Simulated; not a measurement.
# C_P in BP (F-43m), charge 0, part 2 of 3

Wanted: the geometry of C_P at charge 0 in BP (F-43m), and the states that it brings. We take a cell of 64 host atoms with 1 P taken out and 1 C put in.

Plane-wave PAW DFT, r2SCAN; relaxation and single points of a defect supercell.

So far: The structure; Relaxing the atoms, r2SCAN.

**3. Single point**

Level of this step: plane-wave PAW DFT, r2SCAN; single point of a neutral defect supercell on the structure relaxed with r2SCAN.

The relaxed structure is kept and the sampling changed to a 2×2×2 shifted mesh. This run also reports how far each state near the gap is spread, and the spin density at the nuclei.

The sampling is now a 2×2×2 shifted mesh.

q0_M1.point/input.yaml

```yaml
crystal:
  checkpoint: "../q0_M1.relax_smeared.run"
  host: checkpoint
basis:
  ecutwfc: 500
  xc_grid: 2
hamiltonian:
  xc: r2scan
kpoints:
  mp_grid: { grid: [2, 2, 2], shift: [0.5, 0.5, 0.5] }
magnetization:
  spin_polarized: true
  initial_magnetization: 1
  spin_locking: { lock_magnetization: hard }
scf:
  occupations: { method: fermi_dirac, width: 0.01 }
  max_iter: 100
output:
  forces: true
  eigenvalues: true
  charged_corrections:
    epsilon: 9.31
    static_epsilon: 9.42
    defect_position: [0.375, 0.375, 0.375]
  eigenstates: { localisation: true }
  populations: true
  efg: {}
  band_densities: [{ bands: [v1, v1] }, { bands: [c1, c1] }]
  write_density: true
  write_potential: true
  volumetric_format: npy
  elf: true
checkpoint:
  read: "../q0_M1.relax_smeared.run"
  write: "../q0_M1.point.run"
  compress: false
  write_wavefunctions: false
  write_every: 100000
```

The run is started by

```sh
> dft run input.yaml --threads 4 --pin off --max-ram 9420MiB --backend cpu --events-out ev --progress --plain --runs-dir out
```

Numbers of over 12 decimals in the logs are rounded to 6 here.

What it wrote:

```text
[...]
Warning: the atoms were moved onto the symmetric positions of the space group found under crystal.symmetry.tolerance 1.0e-5 (fractional; [...]
[...]
Warning: checkpoint.read: the run can stay near the saved state's solution: 54 site(s) moved relative to the saved geometry (max |Δs| = 6.095e-6 fractional); [...]
crystal.checkpoint: the structure is that of <dir>, a `relax` run, at its step 8: its result, under r2scan at a charge of 0 e; 64 atoms read, 0 with a starting moment; crystal.structure_sha256 for this input is
[...]
Crystal: 64 atoms, lattice volume = 746.904 Å³
Basis set: ecut = 500 eV, 18949 PW (Γ), exchange–correlation on 144×144×144 points (8 copies of the dense FFT grid, shifted against one another)
Bands: 192, of which v1, the nominal top of the filled ones, is band 128 counted from 1 (127 counted from 0)
Symmetry: 6 space group operations
[...]
k-points: 2 of 8 (time reversal used)
[...]
Starting moments: Σ|m| = 1 μB on 64 of 64 sites; this step starts from the density that it was given
[...]
SCF iter  11: F=-28823.564738 eV  HF=-28823.564738 eV  |F-HF|=2.06e-9  |Δ(HF+E_count)|=   3.39e-9  Δρ=4.20e-7 (↑4.02e-7 ↓4.20e-7)  dr2=2.97e-9  dr2_τ=3.65e-10  dr2_m=4.97e-11  M=1.000 μB ∫|m|=1.031 μB  ethr=3.34e-12  ⟨swp⟩=7.2  Hψ=3529  notcnv=0
SCF 1 converged in 11 iterations: F = -28823.564738 eV  dr2 = 2.97e-9
[...]
this state was not tested for a lower state beside it, because the mixer in use, unlike msr1, does not test its closes by its own steps (another_mixer; see scf.mixing.algorithm and scf.lower_state_search)
SCF converged after 11 iterations
Magnetization: 1.0000 μB (128.0000 up, 127.0000 down)
Absolute magnetization: 1.0312 μB (∫|ρ↑−ρ↓|, with the PAW one-centre terms)
[...]
Per-site moments (μB) at R_I (Å): [(0.00944611, 0.808567), (0.011315, 0.806996), (0.010426, 0.806848), [... 61 left out ...]
Free energy (F): -28823.564738 eV
[...]
Internal energy: -28823.558926 eV  (E = F + TS)
E sigma→0 (E₀):  -28823.561832 eV
Entropy (-TS):   -0.005812 eV (-0.091 meV/atom)
Fermi energy:    8.728575 (↑ 9.891454, ↓ 8.676711) eV
[...]
--- Forces (eV/Å), atoms counted from 1 ---
  atom   1  B      0.08567600     0.08567600     0.06949164
  atom   2  B      0.08698100     0.09570976     0.06957604
  [... 2 atoms left out ...]
  atom   5  P     -0.09032099    -0.04341278    -0.07443469
  atom   6  P     -0.08345370    -0.08345370    -0.12396970
  [... 1 atom left out ...]
  atom   8  C     -0.15422209    -0.15422209    -0.15422209
  [... 3 atoms left out ...]
  atom  12  B      0.09794276     0.08029465     0.08029465
  [... 1 atom left out ...]
  atom  14  P     -0.09032099    -0.07443469    -0.04341278
  [... 4 atoms left out ...]
  atom  19  B      0.12788574     0.12788574     0.12788574
  [... 1 atom left out ...]
  atom  21  P     -0.08345370    -0.12396970    -0.08345370
  [... 1 atom left out ...]
  atom  23  P     -0.12396970    -0.08345370    -0.08345370
  [... 10 atoms left out ...]
  atom  34  B      0.08029465     0.09794276     0.08029465
  [... 22 atoms left out ...]
  atom  57  B      0.08029465     0.08029465     0.09794276
  [... 7 atoms left out ...]
  max |Σ_I F_I| component: 1.18e-3 eV/Å
--- PAW observables at the nuclei: V_zz in 10²¹ V/m², potentials from the cell's mean, atoms counted from 1 ---
  [... 8 lines on atoms farther from the defect left out ...]
  atom   5  P  V_zz =    -1.147926   η = 0.6437   by run symmetry: allowed
            electrostatic potential = -1495.043121 V   contact ρ = 15991.104410 e/Å³   contact ρ_s (e/Å³): all electrons +0.002810, valence -0.007807
  atom   6  P  V_zz =    +1.320865   η = 0.7176   by run symmetry: allowed
[...]
atom   8  C  V_zz =    +0.509642   η = 0.0000   by run symmetry: allowed
[...]
atom  12  B  V_zz =    -0.791130   η = 0.2288   by run symmetry: allowed
[...]
atom  14  P  V_zz =    -1.147926   η = 0.6437   by run symmetry: allowed
[...]
atom  19  B  V_zz =    -0.455420   η = 0.0000   by run symmetry: allowed
[...]
atom  21  P  V_zz =    +1.320865   η = 0.7176   by run symmetry: allowed
[...]
atom  23  P  V_zz =    +1.320865   η = 0.7176   by run symmetry: allowed
[...]
atom  34  B  V_zz =    -0.791130   η = 0.2288   by run symmetry: allowed
[...]
atom  57  B  V_zz =    -0.791130   η = 0.2288   by run symmetry: allowed
[...]
--- Band table (eV) ---
[...]
[... further k-points left out ...]
--- Löwdin populations: 64 sites ---
  site symbol       q [e]    m [muB]
     0      B      3.6822     0.0158
     1      B      3.6793     0.0187
  [... 2 atoms left out ...]
     4      P      4.2811     0.0120
     5      P      4.2767     0.0105
  [... 1 atom left out ...]
     7      C      4.2929     0.0337
  [... 3 atoms left out ...]
    11      B      3.4079     0.0191
  [... 1 atom left out ...]
    13      P      4.2811     0.0120
  [... 4 atoms left out ...]
    18      B      3.4246     0.0246
  [... 1 atom left out ...]
    20      P      4.2767     0.0105
  [... 1 atom left out ...]
    22      P      4.2767     0.0105
  [... 10 atoms left out ...]
    33      B      3.4079     0.0191
  [... 22 atoms left out ...]
    56      B      3.4079     0.0191
  [... 7 atoms left out ...]
  spilling = 0.008096 (of n_electrons = 255.000000)
--- Band densities, each state counted as filled ---
  window                                       electrons  max residual (eV)  cut levels
  bands: [v1, v1]                    1.000000 + 1.000000             8.7e-5           2
  bands: [c1, c1]                    1.000000 + 1.000000             1.1e-4           0
```

The job ended after 1.9 min (4 threads of Arm Neoverse V1, shared host; peak memory 3.8 GiB).

The column dr2 measures how far the density is from self-consistency, as an energy; F and HF (Harris–Foulkes) agree once it is small.

Under r2SCAN at a 2×2×2 shifted mesh the largest force component on this structure is 0.15 eV/Å, so it isn't at rest in these settings.

States next to the filling edge at the first k-point, on the run's own zero (eigenstates.tsv). The participation number counts the atoms that a state is spread over, of 64; bands count from 0.

| spin | band | energy (eV) | occupation | participation | largest share on | share |
| --- | --- | --- | --- | --- | --- | --- |
| down | 121 | 7.573 | 1.00 | 59.7 | P6 | 0.03 |
| down | 122 | 7.611 | 1.00 | 39.4 | C8 | 0.07 |
| down | 123 | 7.926 | 1.00 | 61.2 | B19 | 0.02 |
| down | 124 | 8.021 | 1.00 | 56.3 | P14 | 0.03 |
| down | 125 | 8.052 | 1.00 | 51.5 | C8 | 0.04 |
| down | 126 | 8.656 | 0.89 | 62.8 | C8 | 0.02 |
| down | 127 | 8.851 | 0.00 | 62.1 | C8 | 0.03 |
| down | 128 | 11.032 | 0.00 | 62.6 | P48 | 0.02 |
| down | 129 | 11.066 | 0.00 | 61.1 | B43 | 0.02 |
| down | 130 | 11.070 | 0.00 | 61.4 | B26 | 0.02 |
| down | 131 | 11.516 | 0.00 | 63.0 | P48 | 0.02 |
| up | 122 | 7.575 | 1.00 | 38.0 | C8 | 0.08 |
| up | 123 | 7.904 | 1.00 | 61.3 | B19 | 0.02 |
| up | 124 | 7.969 | 1.00 | 56.4 | P14 | 0.03 |
| up | 125 | 7.992 | 1.00 | 52.2 | C8 | 0.04 |
| up | 126 | 8.634 | 1.00 | 62.8 | C8 | 0.02 |
| up | 127 | 8.780 | 1.00 | 62.4 | C8 | 0.03 |
| up | 128 | 11.013 | 0.00 | 62.7 | P48 | 0.02 |
| up | 129 | 11.053 | 0.00 | 61.2 | B43 | 0.02 |
| up | 130 | 11.057 | 0.00 | 61.4 | P45 | 0.02 |
| up | 131 | 11.494 | 0.00 | 63.0 | P48 | 0.02 |
| up | 132 | 11.527 | 0.00 | 63.1 | P32 | 0.02 |

Löwdin populations of the atoms near the centre, and their excess over far atoms of the same element, which can also hold differences between inequivalent host sites (the log counts sites from 0):

| atom | distance from the centre (Å) | electrons | excess |
| --- | --- | --- | --- |
| C8 | 0.02 | 4.293 | - |
| B12 | 1.71 | 3.408 | -0.267 |
| B57 | 1.72 | 3.408 | -0.267 |
| B34 | 1.72 | 3.408 | -0.267 |
| B19 | 1.74 | 3.425 | -0.250 |
| P21 | 3.15 | 4.277 | 0.030 |
| P6 | 3.15 | 4.277 | 0.030 |
| P23 | 3.15 | 4.277 | 0.030 |

The atoms' spheres hold 0.57 of the 1 μB, none over 0.03 μB.

Isotropic hyperfine couplings from the contact spin densities (Fermi contact term with core polarisation, no dipolar part), the largest:

| atom | isotope | distance from the centre (Å) | contact spin density (e/Å³) | A (MHz) |
| --- | --- | --- | --- | --- |
| P15 | 31P | 3.16 | 0.0202 | 5.4 |
| P37 | 31P | 3.17 | 0.0202 | 5.4 |
| P46 | 31P | 3.17 | 0.0202 | 5.4 |
| B19 | 11B | 1.74 | 0.0136 | 2.9 |
| C8 | 13C | 0.02 | 0.0159 | 2.7 |
| P45 | 31P | 5.55 | 0.00924 | 2.5 |
| P47 | 31P | 5.55 | 0.00924 | 2.5 |
| P62 | 31P | 5.55 | 0.00924 | 2.5 |
| P16 | 31P | 4.53 | -0.00362 | -1.0 |
| P24 | 31P | 4.53 | -0.00362 | -1.0 |

Spin density in the ac plane at fractional y = 0.375, through the centre, with atoms of P and C within 0.45 Å of it.

Ten even steps from '0' (-0.02 × 1e-2 e/Å³) to '9' (1.90 × 1e-2 e/Å³), each cell a mean:
```
0000000000000000000000000
0000000000110000000000010
0000000000010000000000000
0000000120010000000111000
0000000220000000000121000
0000000110000000000010000
0000000000000000100000000
0000110000000000110000000
0000010000000000010000000
1110110000001331000000000
1210110000001342000000000
0100010000000221000000000
0000000012210000000000100
0000000026830000000000110
0000000259941000000000000
0000001499420000000111000
0000001354110000000121000
0000000121000000000011000
0001110000000111100000000
0000110000000011110000000
0000010000000000000000000
0110000000000111000000000
0110000000000121000000000
0000000000000110000000000
```
Columns run along a (9.1 Å), rows up along c (9.1 Å). Atoms in or near the plane, at fractional coordinates: P at (0.13, 0.13), C at (0.38, 0.38), P at (0.13, 0.62), P at (0.38, 0.88), P at (0.62, 0.13), P at (0.88, 0.38), P at (0.62, 0.62), P at (0.88, 0.88).

Valence density in the ac plane at fractional y = 0.375, through the centre, with atoms of P and C within 0.45 Å of it. It is the smooth field of the valence electrons, not physical close to the nuclei.

Ten even steps from '_' (0.0 e/Å³) to '@' (1.6 e/Å³), each cell a mean:
```
..__________..::------::....________....::------::
..__________..----::----::__________..::----------
..__________..--::__..--::____________::--..__----
..__________..----..::--::____________::--::..----
..__________..::--------..__________..::--------::
................::::::....................::::::..
..::::--::::....________..::::----::....________..
..----------..__________..::--------::____________
..--::__::--..__________..----__..--::____________
..--::..::--::__________..----..::--::____________
..------==--..__________..::==------::..__________
....::::::::................::::::::..............
..________....::------::....________....::------::
..__________..--**%%##==..__________..::----------
..__________..==%%@@@@++::____________::--..__----
..__________..--##@@%%++::____________::--::..----
..__________..::==++==--..__________..::--------::
..........................................::::::..
..::------::....________..::------::....________..
..----::----::__________..--==::----::..__________
::--::__::--..__________..----__..--::____________
..----..----..__________..----..::--::____________
..::--------..__________..::--------::..__________
......::::....................::..................
```
Columns run along a (9.1 Å), rows up along c (9.1 Å). Atoms in or near the plane, at fractional coordinates: P at (0.13, 0.13), C at (0.38, 0.38), P at (0.13, 0.62), P at (0.38, 0.88), P at (0.62, 0.13), P at (0.88, 0.38), P at (0.62, 0.62), P at (0.88, 0.88).

ELF of down spins in the ac plane at fractional y = 0.375, through the centre, with atoms of P and C within 0.45 Å of it. It is the smooth field of the valence electrons, not physical close to the nuclei.

Values, 13 rows by 16 columns, each cell a mean:
```
0.41 0.17 0.16 0.29 0.66 0.68 0.58 0.74 0.40 0.18 0.16 0.29 0.67 0.68 0.58 0.75
0.38 0.05 0.02 0.21 0.65 0.27 0.08 0.64 0.38 0.04 0.02 0.21 0.65 0.27 0.08 0.64
0.41 0.19 0.18 0.30 0.64 0.68 0.61 0.74 0.41 0.20 0.18 0.30 0.65 0.69 0.61 0.75
0.58 0.67 0.64 0.67 0.43 0.31 0.31 0.37 0.61 0.68 0.64 0.65 0.42 0.32 0.32 0.37
0.65 0.36 0.13 0.64 0.41 0.05 0.03 0.23 0.69 0.30 0.16 0.65 0.35 0.05 0.03 0.18
0.66 0.58 0.44 0.78 0.49 0.12 0.08 0.29 0.75 0.58 0.46 0.73 0.39 0.12 0.10 0.24
0.47 0.47 0.52 0.56 0.50 0.54 0.54 0.53 0.52 0.53 0.49 0.47 0.54 0.61 0.60 0.60
0.38 0.07 0.06 0.19 0.61 0.63 0.47 0.72 0.32 0.07 0.05 0.22 0.67 0.44 0.26 0.70
0.38 0.07 0.06 0.19 0.59 0.63 0.51 0.72 0.31 0.08 0.05 0.22 0.67 0.46 0.29 0.71
0.48 0.49 0.53 0.58 0.49 0.51 0.52 0.51 0.54 0.57 0.50 0.48 0.53 0.60 0.59 0.58
0.68 0.57 0.41 0.77 0.49 0.11 0.08 0.30 0.77 0.56 0.42 0.72 0.39 0.11 0.10 0.24
0.65 0.37 0.16 0.64 0.41 0.06 0.03 0.22 0.69 0.31 0.19 0.65 0.35 0.05 0.03 0.18
0.56 0.66 0.65 0.67 0.43 0.33 0.32 0.37 0.59 0.67 0.65 0.64 0.42 0.34 0.33 0.38
```
Columns run along a (9.1 Å), rows up along c (9.1 Å). Atoms in or near the plane, at fractional coordinates: P at (0.13, 0.13), C at (0.38, 0.38), P at (0.13, 0.62), P at (0.38, 0.88), P at (0.62, 0.13), P at (0.88, 0.38), P at (0.62, 0.62), P at (0.88, 0.88).

[end of part 2 of 3]

[Logs are printed without paths, hosts, clocks, repeated set-up lines and the standing remarks that a program may print on its own settings, such as how far it seeks lower states.]

[Hosts, paths, dates, database ids (printed as entryN), source tags and the programs' standing remarks are cut or masked in the printed files.]

[A defect's name tells the site on which it was built; relaxed atoms can leave that site.]

[For some hosts the program warned that the k-mesh of the response run may be too coarse for force constants and the static dielectric constant; such warnings are not shown here.]
